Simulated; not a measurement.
Computed results, one entry a study.

### TiAl (Pm-3m): from the cell to its phonons

The structure is cubic, space group Pm-3m (No. 221). Conventional cell: a = 3.156 Å, b = 3.156 Å, c = 3.156 Å, α = 90.00°, β = 90.00°, γ = 90.00°. Nearest to Ti lie 8 Al at 2.73 Å. Nearest to Al lie 8 Ti at 2.73 Å. Farther neighbours are not listed.

| Property | Result |
| --- | --- |
| method | DFT PBEsol, scalar-relativistic, plane waves, PAW; PAW set soft_1 |
| program | unnamed code |
| settings of one run | cutoff 420 eV, 16×16×16 k-mesh, 4×4×4 q-mesh, Methfessel-Paxton occupations, smearing width 0.2 eV, PAW set soft 1 |
| cost | 5 runs, 5.7 min in all on 4 threads of Arm Neoverse V1, shared host (the runs of this entry) |
| notes | The database entry behind the starting cell lists a temperature of 1381 K. The program’s warnings: vibrations at or below zero. With no gap, or one that is small against the smearing, the frequencies hang on the k mesh and the smearing, most of all near Kohn anomalies. The phonon runs are without spin polarisation, although the cell has an odd electron count. The PAW files were made for PBE and serve the other functionals too. These are harmonic frequencies at zero temperature: anharmonic shifts, linewidths and thermal expansion are left out. |
| space group after relaxation (within 0.01 Å) | Pm-3m |
| volume per atom | 15.7 Å³ |
| electronic character | no gap on this mesh |
| highest optical mode at the zone centre (no LO-TO term) | 323 cm⁻¹ |
| lowest optical zone-centre mode | 323 cm⁻¹ |
| lowest mode on the q mesh (acoustic modes at Γ apart) | -123 cm⁻¹ |
| highest frequency on the path or at a solved wavevector | 346 cm⁻¹ |
| imaginary modes on the 4×4×4 q mesh | yes |

Modes are clearly imaginary (beyond 10i cm⁻¹) at 2 of the 10 irreducible wavevectors, most at q = (0, -0.5, -0.5) (123.4i cm⁻¹), so this structure is not a minimum of the energy. The optical modes at Γ form one degenerate level at 323 cm⁻¹.

[Hosts, paths, dates, database ids (printed as entryN), source tags and the programs' standing remarks are cut or masked in the printed files.]
